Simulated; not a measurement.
# GaN (F-43m): phonon inputs changed

Aim: a phonon run on GaN (F-43m) at the usual settings, then tests of other inputs against it.

Method: DFT LDA, scalar-relativistic, plane waves, PAW; PAW set soft_1.

### Step 1. The starting structure

It takes space group F-43m (No. 216, cubic). Conventional cell: a = 4.455 Å, b = 4.455 Å, c = 4.455 Å, α = 90.00°, β = 90.00°, γ = 90.00°. Ga has 4 N at 1.93 Å nearest. N has 4 Ga at 1.93 Å nearest. Farther neighbours and most contacts between anions are not listed.

As a file:

```cif
data_structure
_symmetry_space_group_name_H-M 'P 1'
_symmetry_Int_Tables_number 1
_cell_length_a 3.1503
_cell_length_b 3.1503
_cell_length_c 3.1503
_cell_angle_alpha 60.000
_cell_angle_beta 60.000
_cell_angle_gamma 60.000
_cell_volume 22.11
loop_
_atom_site_label
_atom_site_type_symbol
_atom_site_fract_x
_atom_site_fract_y
_atom_site_fract_z
_atom_site_occupancy
Ga1 Ga 0.00000 0.00000 0.00000 1
N2 N 0.75000 0.75000 0.75000 1
```

### Step 2. Modes at Γ

The cell comes from relaxations at this level that are not shown. The zone centre comes first: it holds the modes that light can see, as far as symmetry allows. The response to a homogeneous field gives the Born charges and the dielectric tensor, and its change with displacement the Raman tensors.

input.yaml reads:

```yaml
crystal:
  lattice:
    - [0.0, 2.2276025128, 2.2276025128]
    - [2.2276025128, 0.0, 2.2276025128]
    - [2.2276025128, 2.2276025128, 0.0]
  atoms:
    - { symbol: Ga, position: [0.0, 0.0, 0.0] }
    - { symbol: "N", position: [0.75, 0.75, 0.75] }
kpoints:
  mp_grid: { grid: [12, 12, 12] }
hamiltonian:
  xc: lda
  pseudopotentials: { kind: paw, paw: { folder: soft_1 }, xc_functional: pbe }
scf:
  occupations: { method: fixed }
output:
  eigenvalues: true
phonons:
  method: dfpt
  dielectric: true
  rigid_motions: translations
  raman: true
```

Command:

```bash
> dft run input.yaml --threads 4 --pin off --max-ram 10240MiB --backend cpu --events-out ev --progress --plain --runs-dir out
```

Numbers of over 12 decimals in the logs are rounded to 6 here.

What it wrote:

```text
Engine: dft, x86_64-unknown-linux-gnu
Pseudopotentials: kind: paw
Pseudopotential: Ga, paw, valence charge 13, recommended cutoff 420 eV (normal), soft_1/Ga.paw
Pseudopotential: N, paw, valence charge 5, recommended cutoff 420 eV (normal), soft_1/N.paw
Functional definition: SPW92
  exchange = slater_x
  correlation = pw_c
Crystal: 2 atoms, lattice volume = 22.108 Å³
Basis set: ecut = 420 eV, 411 PW (Γ), exchange–correlation on 48×48×48 points (8 copies of the dense FFT grid, shifted against one another)
Bands: 13, of which v1, the nominal top of the filled ones, is band 9 counted from 1 (8 counted from 0)
Symmetry: 24 space group operations
k-points: 280 of 1728 (irreducible under 4 space group operations, time reversal used)
Non-local potential: Ga, projectors of the file, l = 0: 2, l = 1: 2, l = 2: 3, l = 3: 1
Non-local potential: N, projectors of the file, l = 0: 2, l = 1: 2, l = 2: 1
PAW form: soft (Blöchl's): semilocal exchange-correlation on the pseudo side does not see the compensation charge
PAW frozen core: Ga, regenerated for the run's functional, and the local potential with it (the file was generated under x = pbe(κ = 0.804, μ = 0.219515), c = pbe(β = 0.066725))
PAW frozen core: N, regenerated for the run's functional, and the local potential with it (the file was generated under x = pbe(κ = 0.804, μ = 0.219515), c = pbe(β = 0.066725))
PAW one-centre angular grid: Ga, 590 points (default); XC on 64 Gauss nodes
PAW one-centre angular grid: N, 110 points (default); XC on 64 Gauss nodes
Initial density: superposition of atomic densities (chi_scale 0.1, normalization cell, long waves kept (reshape's long-wave potential 0.00 eV rms))
Initial wavefunctions: pseudopotential atomic-orbital guess
Functional: x = slater, c = lda
SCF iter   1: F=—  HF=-4082.731356 eV  |F-HF|=—  |Δ(HF+E_count)|=         —  Δρ=1.07e-1  dr2=2.22e0  ethr=3.10e-3  ⟨swp⟩=4.0  Hψ=16111  notcnv=0  defer=370
preconditioner: auto → none  [insulator: Δε(μ)=2.844 eV  Ē_g=19.318 eV  n_scr=8 (ndim 8)  ℏωp=33.5 eV  f_vac=0.000  ε∞_Penn≈4.0]
SCF iter   2: F=—  HF=-4082.215355 eV  |F-HF|=—  |Δ(HF+E_count)|=   5.16e-1  Δρ=5.88e-2  dr2=4.71e-1  ethr=3.10e-3  ⟨swp⟩=2.1  Hψ=8718  notcnv=0  defer=85
SCF iter   3: F=—  HF=-4082.098833 eV  |F-HF|=—  |Δ(HF+E_count)|=   1.17e-1  Δρ=1.90e-2  dr2=3.99e-2  ethr=2.62e-3  ⟨swp⟩=2.0  Hψ=5118  notcnv=0  defer=558
SCF iter   4: F=—  HF=-4082.090621 eV  |F-HF|=—  |Δ(HF+E_count)|=   8.21e-3  Δρ=7.72e-3  dr2=5.67e-3  ethr=2.22e-4  ⟨swp⟩=2.0  Hψ=7093  notcnv=0  defer=558
SCF iter   5: F=—  HF=-4082.087862 eV  |F-HF|=—  |Δ(HF+E_count)|=   2.76e-3  Δρ=8.67e-4  dr2=4.62e-5  ethr=3.15e-5  ⟨swp⟩=2.0  Hψ=6635  notcnv=0  defer=558
SCF iter   6: F=—  HF=-4082.087849 eV  |F-HF|=—  |Δ(HF+E_count)|=   1.25e-5  Δρ=1.30e-4  dr2=1.72e-6  ethr=2.57e-7  ⟨swp⟩=2.0  Hψ=5384  notcnv=0  defer=28
SCF iter   7: F=—  HF=-4082.087849 eV  |F-HF|=—  |Δ(HF+E_count)|=   4.83e-7  Δρ=1.20e-5  dr2=1.45e-8  ethr=9.58e-9  ⟨swp⟩=2.3  Hψ=5003  notcnv=0
SCF iter   8: F=-4082.087849 eV  HF=-4082.087849 eV  |F-HF|=6.55e-11  |Δ(HF+E_count)|=   1.81e-9  Δρ=7.53e-7  dr2=7.51e-11  ethr=1.00e-12  ⟨swp⟩=5.6  Hψ=22421  notcnv=0
SCF 1 converged in 8 iterations: F = -4082.087849 eV  dr2 = 7.51e-11
  greatest PAW one-centre occupation: 0.996 electrons in one spin orbital (limit 2), on the Ga atom at site 0 (counted from 0), in its partial waves of l = 2
NSCF: frozen V_eff on 1 k-points
DFPT response loops at Γ: preconditioner auto → none (the input reference at scf.mixing.eps_inf says where Resta's filter doesn't serve); β = 0.50; Broyden in place of MSR1
── the response to a field inside a basis, on 12×12×12 k-points: an SCF that follows is theirs, and a resumed run solves both again ──
Bands: 10, of which v1, the nominal top of the filled ones, is band 9 counted from 1 (8 counted from 0)
k-points: 182
Initial density: handed on by an earlier stage of this run
Initial wavefunctions: pseudopotential atomic-orbital guess (no wavefunctions were taken with the density)
Eigensolver: Dense (182 Hₖ)
SCF iter   1: F=—  HF=-4082.089785 eV  |F-HF|=—  |Δ(HF+E_count)|=         —  Δρ=4.95e-4  dr2=9.42e-6  ethr=1.00e-1
preconditioner: auto → none  [insulator: Δε(μ)=2.015 eV  Ē_g=15.411 eV  n_scr=8 (ndim 8)  ℏωp=33.5 eV  f_vac=0.000  ε∞_Penn≈5.7]
SCF iter   2: F=—  HF=-4082.089784 eV  |F-HF|=—  |Δ(HF+E_count)|=   1.14e-6  Δρ=2.71e-4  dr2=4.47e-6  ethr=5.23e-8
SCF iter   3: F=—  HF=-4082.089785 eV  |F-HF|=—  |Δ(HF+E_count)|=   1.10e-6  Δρ=1.11e-4  dr2=2.33e-6  ethr=2.48e-8
SCF iter   4: F=—  HF=-4082.089784 eV  |F-HF|=—  |Δ(HF+E_count)|=   1.03e-6  Δρ=1.33e-5  dr2=1.49e-8  ethr=1.30e-8
SCF iter   5: F=—  HF=-4082.089784 eV  |F-HF|=—  |Δ(HF+E_count)|=  9.75e-10  Δρ=5.05e-6  dr2=1.54e-9  ethr=8.25e-11
SCF iter   6: F=-4082.089784 eV  HF=-4082.089784 eV  |F-HF|=4.55e-13  |Δ(HF+E_count)|=  9.28e-11  Δρ=4.94e-7  dr2=1.48e-11  ethr=8.57e-12
SCF 1 converged in 6 iterations: F = -4082.089784 eV  dr2 = 1.48e-11
DFPT response loops at Γ: mixed as the last ones told, above
DFPT response loops at Γ: mixed as the last ones told, above
SCF converged after 8 iterations
Free energy (F): -4082.087849 eV
Harris-Foulkes:  -4082.087849 eV  (|F-HF|=6.55e-11)
Internal energy: -4082.087849 eV  (E = F + TS)
E sigma→0 (E₀):  -4082.087849 eV
Fermi energy:    9.805448 eV
--- Per-component energies (eV) ---
  E_band       = -4.800942
  E_kinetic    = 241.784279
  E_local      = -1390.187827  (includes V_loc(G=0)·N_el)
  E_nonlocal   = -51.791384
  E_hartree    = 883.351284
  E_xc         = -121.845973
  E_vxc        = -131.438458  (∫ρ·V_xc dr)
  E_paw        = -2039.316926  (= ΣΔE_a)
  E_vpaw       = -439.870965  (= ΣTr[D̂ρ^β])
  E_aug_tail   = 0.000639  (compensation charges beyond the density's cutoff)
  E_ewald      = -1605.890464
  E_core_change = 1.808525  (= ΣΔE_core)
  E_smearing   = -0.000000  (= −TS)
  E_closure    = 0.000000  (closes the sum)
  Σ components = -4082.087849   (vs F -4082.087849, Δ=0.00e0)
--- Band table (eV; the first three rows and the last of 280) ---
  k-point 0: bands = [... 5 lower, -3.4683, 9.8054, 9.8054, 9.8054, 11.7667, 20.1474, 20.1474, 20.1474]
  k-point 1: bands = [... 5 lower, -3.4695, 8.9955, 9.7252, 9.7252, 12.3903, 19.7771, 20.2706, 20.2706]
  k-point 2: bands = [... 5 lower, -3.4701, 7.5114, 9.5173, 9.5173, 13.3165, 19.0935, 20.5188, 20.5188]
  k-point 279: bands = [... 5 lower, -1.2721, 3.8936, 5.9120, 5.9422, 15.9946, 18.3826, 20.2309, 20.8609]
--- Phonons (Γ-DFPT): 2 representative perturbations + reference, on 280 of 1728 k-points (Σ response iterations 6) ---
  k mesh reduced under 4 symmetry operations, with k and −k counted as one. Each operation leaves every solved perturbation unchanged. A smaller set is not considered because the run solves the response to a homogeneous field
  ASR residual: 3.851e-4 → 0.000e0 eV/Å²; symmetrization residual: 1.094e-6 eV/Å²
  ASR residual per site (eV/Å²): 3.48e-4 3.85e-4
  Γ frequencies (cm⁻¹): 0.00 0.00 0.00 552.51 552.51 552.51
  ε∞ (high-frequency dielectric tensor):
        5.757653     0.000000     0.000000
        0.000000     5.757653     0.000000
        0.000000     0.000000     5.757653
  ε⁰ (static dielectric tensor: ions relaxed, cell fixed):
       10.088373     0.000000     0.000000
        0.000000    10.088373     0.000000
        0.000000     0.000000    10.088373
  ε⁰ − ε∞ (ionic part):
        4.330720     0.000000     0.000000
        0.000000     4.330720     0.000000
        0.000000     0.000000     4.330720
  softest optical mode at Γ: 552.51 cm⁻¹; the repairs (sum rule, projections) moved no ω² at Γ by more than (2.76 cm⁻¹)²
  Born effective charges Z* (e; rows j = field, columns β = displacement):
    site 0:
         2.63211   -0.00000   -0.00000
         0.00000    2.63211    0.00000
         0.00000    0.00000    2.63211
    site 1:
        -2.63211    0.00000    0.00000
        -0.00000   -2.63211   -0.00000
        -0.00000   -0.00000   -2.63211
  Z* charge neutrality: 5.258e-4 e pre-enforcement
  solved inside a basis spanned on kpoints, on 12×12×12 k-points transformed towards the longest dipole: ε∞ is read to err by 1.5e-2, Z* by 1.4e-2 e (field_mesh: kpoints solves on kpoints); Z* is corrected for what the basis lacks
  Raman tensors (in the event stream and the table raman_tensors.tsv): an entry may err by 2.4e-3 Å², one of the second-order susceptibility by 9.9e-3 pm/V (basis, points and sum rule); their sum over the sites missed zero by 1.063e-5 Å² ahead of its enforcement
  optical modes at Γ without the LO–TO term, one row a degenerate level:
      ω (cm⁻¹)  modes    IR ((D/Å)²/amu)  static Raman (Å⁴/amu)  depolarisation
        552.51      3            41.1103                26.6688           0.750
  optical modes at Γ + LO–TO along q̂ = [1.0000, 0.0000, 0.0000]:
      ω (cm⁻¹)  modes    IR ((D/Å)²/amu)  static Raman (Å⁴/amu)  depolarisation
        552.51      2            27.4068                17.7792           0.750
        731.36      1            13.7034                19.8597           0.750
  optical modes at Γ + LO–TO along q̂ = [0.0000, 1.0000, 0.0000]:
      ω (cm⁻¹)  modes    IR ((D/Å)²/amu)  static Raman (Å⁴/amu)  depolarisation
        552.51      2            27.4068                17.7792           0.750
        731.36      1            13.7034                19.8597           0.750
  optical modes at Γ + LO–TO along q̂ = [0.0000, 0.0000, 1.0000]:
      ω (cm⁻¹)  modes    IR ((D/Å)²/amu)  static Raman (Å⁴/amu)  depolarisation
        552.51      2            27.4068                17.7792           0.750
        731.36      1            13.7034                19.8597           0.750
```

Wall time 56 s (4 threads of Intel Xeon Platinum 8488C (Sapphire Rapids), shared host); peak memory 1.1 GiB; 3.5 min of CPU time.

Reading the cycles: dr2 is the Hartree energy of the density residual (eV), the measure of convergence; HF is the Harris–Foulkes estimate of the energy, which meets the free energy F at convergence.

Numbers from this step:

```yaml
gap_on_the_k_mesh: 1.961 eV
volume_per_atom: 11.05 Å³
sum_rule_residual_before_enforcement: 3.85e-4 eV/Å²
miss_of_the_charge_sum_rule: 5.26e-4 e
estimated_error_of_the_dielectric_tensor: 0.01516
estimated_error_of_the_born_charges: 0.01372 e
point_group: -43m
highest_optical_mode_at_the_zone_centre_no_lo_to_term: 552.5 cm⁻¹
lowest_optical_zone_centre_mode: 552.5 cm⁻¹
mean_high_frequency_dielectric_constant: 5.758
largest_born_charge_third_of_the_trace: 2.632 e
mean_static_dielectric_constant: 10.09
top_of_the_zone_centre_spectrum_with_the_field: 731.4 cm⁻¹
```

Without the LO-TO term. Patterns of degenerate modes are one choice out of their space. Modes at Γ, with each element's share of the kinetic energy:

```tsv
mode	frequency (cm⁻¹)	symmetry	Ga %	N %
1	0.0	acoustic	83	17
2	0.0	acoustic	83	17
3	0.0	acoustic	83	17
4	552.5	T2	17	83
5	552.5	T2	17	83
6	552.5	T2	17	83
```

Displacements in mode 4 (552.5 cm⁻¹), the largest set to 1:
```
Ga1  0.00 -0.20  0.00
N2   0.00  1.00  0.00
```

Before it was imposed, the acoustic sum rule was missed by 3.9e-4 eV/Å² and the charge sum rule by 5.3e-4 e. Small misses are needed for a sound result but don't prove that mesh and cutoff are converged. The lowest optical mode is real, 553 cm⁻¹.

### Step 3. Phonons on a q mesh

Stability and thermal properties need the whole zone. Linear response on a 4×4×4 q mesh gives force constants as far as a supercell of that size would, and the tensors from the zone-centre run are typed in so that the long-range dipole term is interpolated apart.

input.yaml, the sections that differ from step 2:

```yaml
phonons:
  method: dfpt
  qmesh: [4, 4, 4]
  temperatures: { t_max: 1000, t_step: 50 }
  qpath:
    path:
      - [[0.0, 0.0, 0.0], [-0.5, -0.5, 0.0], [-0.375, -0.375, 0.25]]
      - [[-0.375, 0.0, 0.375], [0.0, 0.0, 0.0], [0.0, 0.0, 0.5], [-0.5, -0.25, 0.25], [-0.5, -0.5, 0.0]]
    npoints: 10
  non_analytic_term:
    high_frequency_dielectric_tensor: [[5.7577, 0.0, 0.0], [0.0, 5.7577, 0.0], [0.0, 0.0, 5.7577]]
    born_effective_charges:
      - { species: Ga, tensor: [[2.6321, 0.0, 0.0], [0.0, 2.6321, 0.0], [0.0, 0.0, 2.6321]] }
      - { species: "N", tensor: [[-2.6321, 0.0, 0.0], [0.0, -2.6321, 0.0], [0.0, 0.0, -2.6321]] }
    source: "zone-centre run at this cell"
# crystal, kpoints, hamiltonian, scf, output: as in step 2
```

What it wrote:

```text
Warning: phonons: the dynamical matrix that this run interpolates holds no multipole term above the dipole-dipole one, and a site of this crystal is no centre of inversion, so its interpolated transverse optical and acoustic branches and sound speeds can stay off near Gamma, and the density of states and the thermodynamics with them. What a run solves at a wave vector of phonons.qpoints, Gamma apart, where the deck admits one, is free of this, and under fd what a larger phonons.supercell samples
[...]
Crystal: 2 atoms, lattice volume = 22.108 Å³
Basis set: ecut = 420 eV, 411 PW (Γ), exchange–correlation on 48×48×48 points (8 copies of the dense FFT grid, shifted against one another)
Bands: 13, of which v1, the nominal top of the filled ones, is band 9 counted from 1 (8 counted from 0)
Symmetry: 24 space group operations
k-points: 72 of 1728 (time reversal used)
[...]
SCF iter   1: F=—  HF=-4082.731356 eV  |F-HF|=—  |Δ(HF+E_count)|=         —  Δρ=1.07e-1  dr2=2.22e0  ethr=3.10e-3  ⟨swp⟩=4.0  Hψ=4138  notcnv=0  defer=90
[...]
SCF iter   9: F=-4082.087849 eV  HF=-4082.087849 eV  |F-HF|=9.09e-13  |Δ(HF+E_count)|=  1.55e-11  Δρ=4.64e-8  dr2=1.84e-13  ethr=1.00e-12  ⟨swp⟩=6.1  Hψ=4873  notcnv=0
SCF 1 converged in 9 iterations: F = -4082.087849 eV  dr2 = 1.84e-13
[...]
NSCF: frozen V_eff on 72 k-points
[...]
DFPT response loops at q = (0, 0, 0) (fractional): preconditioner auto → none (the input reference at scf.mixing.eps_inf says where Resta's filter doesn't serve); β = 0.50; Broyden in place of MSR1
[...]
SCF converged after 9 iterations
Free energy (F): -4082.087849 eV
[...]
Internal energy: -4082.087849 eV  (E = F + TS)
E sigma→0 (E₀):  -4082.087849 eV
Fermi energy:    9.805453 eV
[...]
--- Band table (eV; the first three rows and the last of 72) ---
  k-point 0: bands = [... 5 lower, -3.4683, 9.8055, 9.8055, 9.8055, 11.7667, 20.1474, 20.1474, 20.1474]
  k-point 1: bands = [... 5 lower, -3.4695, 8.9955, 9.7253, 9.7253, 12.3903, 19.7771, 20.2706, 20.2706]
  k-point 2: bands = [... 5 lower, -3.4701, 7.5114, 9.5173, 9.5173, 13.3165, 19.0935, 20.5188, 20.5188]
  k-point 71: bands = [... 5 lower, -1.2721, 3.8936, 5.9120, 5.9422, 15.9946, 18.3826, 20.2309, 20.8609]
--- Phonons (Γ-DFPT): 2 representative perturbations + reference (Σ response iterations 6) ---
  ASR residual: 4.227e-5 → 0.000e0 eV/Å²; symmetrization residual: 9.842e-7 eV/Å²
  ASR residual per site (eV/Å²): 4.23e-5 1.04e-5
  Γ frequencies (cm⁻¹): 0.00 0.00 0.00 552.51 552.51 552.51
--- Phonons (arbitrary-q DFPT): 8 irreducible q on the 4×4×4 mesh ---
  q = [0.0000, 0.0000, 0.0000] (star 1, of the zone-centre solve; hermiticity 1.50e-7, symmetrization 1.99e-12): -0.00 -0.00 0.00 552.51 552.51 552.51
  q = [0.0000, 0.0000, 0.2500] (star 8, 2 solved perturbations on 936 of 1728 k-point pairs; hermiticity 1.28e-7, symmetrization 7.03e-13): 104.40 104.40 240.15 566.76 566.76 716.16
[...]
q = [0.0000, 0.2500, 0.2500] (star 6, 4 solved perturbations in 1608 linear systems a pass and spin channel, the states on 510 of 1728 k-point pairs; hermiticity 1.53e-7, symmetrization 1.48e-13): 150.05 150.05 235.04 589.81 589.81 715.23
[...]
sum rule: each row above includes the acoustic sum rule's correction from the zone centre's row sums; it moved no ω² by more than (0.45 cm⁻¹)²
  mesh force constants: q→R imaginary residual 4.32e-18; ASR residual 4.227e-5 → 0.000e0 eV/Å²; symmetrization residual 1.066e-14 eV/Å²
  interpolated dispersion: 63 rows × 6 modes
  density of states and harmonic sums: on the 24×24×24 q-mesh, interpolated from the force constants of a 4×4×4 supercell (with the dipole–dipole term of supplied tensors)
  largest difference from the sums on the solved wave vectors: F 8.66e-3 eV, S 1.27e-5 and C_V 3.97e-6 eV/K
  zero-point energy: 0.157479 eV/cell   skipped modes (ω ≤ 0): 3   left out of the sums: 3.62e-5 of the cell's modes: C_V's classical limit lies that fraction below 3 k_B per atom; for a crystal, a wire or a layer, F and S can be off by more, and a phonons.interpolated_qmesh denser along its periods is the remedy for the sampling
```

Run time: 1.9 min. Hardware: 4 threads; peak memory 1.6 GiB.

Numbers from this step:

| Property | Result |
| --- | --- |
| sum-rule residual before enforcement | 4.23e-5 eV/Å² |
| lowest frequency on the path | 0 cm⁻¹ |
| highest frequency on the path or at a solved wavevector | 731.4 cm⁻¹ |
| mean frequency | 423.4 cm⁻¹ |
| Debye temperature (second moment) | 886 K |
| logarithmic mean frequency | 356.2 cm⁻¹ |
| lowest mode on the q mesh (acoustic modes at Γ apart) | 104.4 cm⁻¹ |
| zero-point energy per atom | 78.74 meV |
| heat capacity at 300 K | 17.46 J/(mol atoms K) |
| vibrational entropy at 300 K | 16.08 J/(mol atoms K) |
| edges of the widest gap between branches, on path and mesh | 346.7, 552.5 cm⁻¹ |

Frequencies (cm⁻¹) solved at each irreducible wavevector; negative means imaginary. Frequencies by wavevector, by row:

```tsv
q in reciprocal lattice units	star	mode 1	mode 2	mode 3	mode 4	mode 5	mode 6
0 0 0	1	0	0	0	552.5	552.5	552.5
0 0 0.25	8	104.4	104.4	240.2	566.8	566.8	716.2
0 0 -0.5	4	137.5	137.5	341.2	576.5	576.5	698.1
0 0.25 0.25	6	150.1	150.1	235	589.8	589.8	715.2
0 0.25 -0.5	24	173.5	215.5	309.2	598.8	629.6	691.4
0 0.25 -0.25	12	148.4	215.4	284.8	579.6	630.8	696.3
0 -0.5 -0.5	3	193.3	193.3	346.7	615.8	615.8	688.6
0.25 -0.5 -0.25	6	211.1	245	301.8	627.5	638.2	681.7
```

Symmetry leaves 8 wavevectors to solve. The lowest mode among them, the acoustic zeros apart, lies at q = (0, 0, 0.25) and is real, 104 cm⁻¹.

(Continued in part 2 of 3.)

[Logs are printed without paths, hosts, clocks, repeated set-up lines and the standing remarks that a program may print on its own settings, such as how far it seeks lower states.]

[Hosts, paths, dates, database ids (printed as entryN), source tags and the programs' standing remarks are cut or masked in the printed files.]
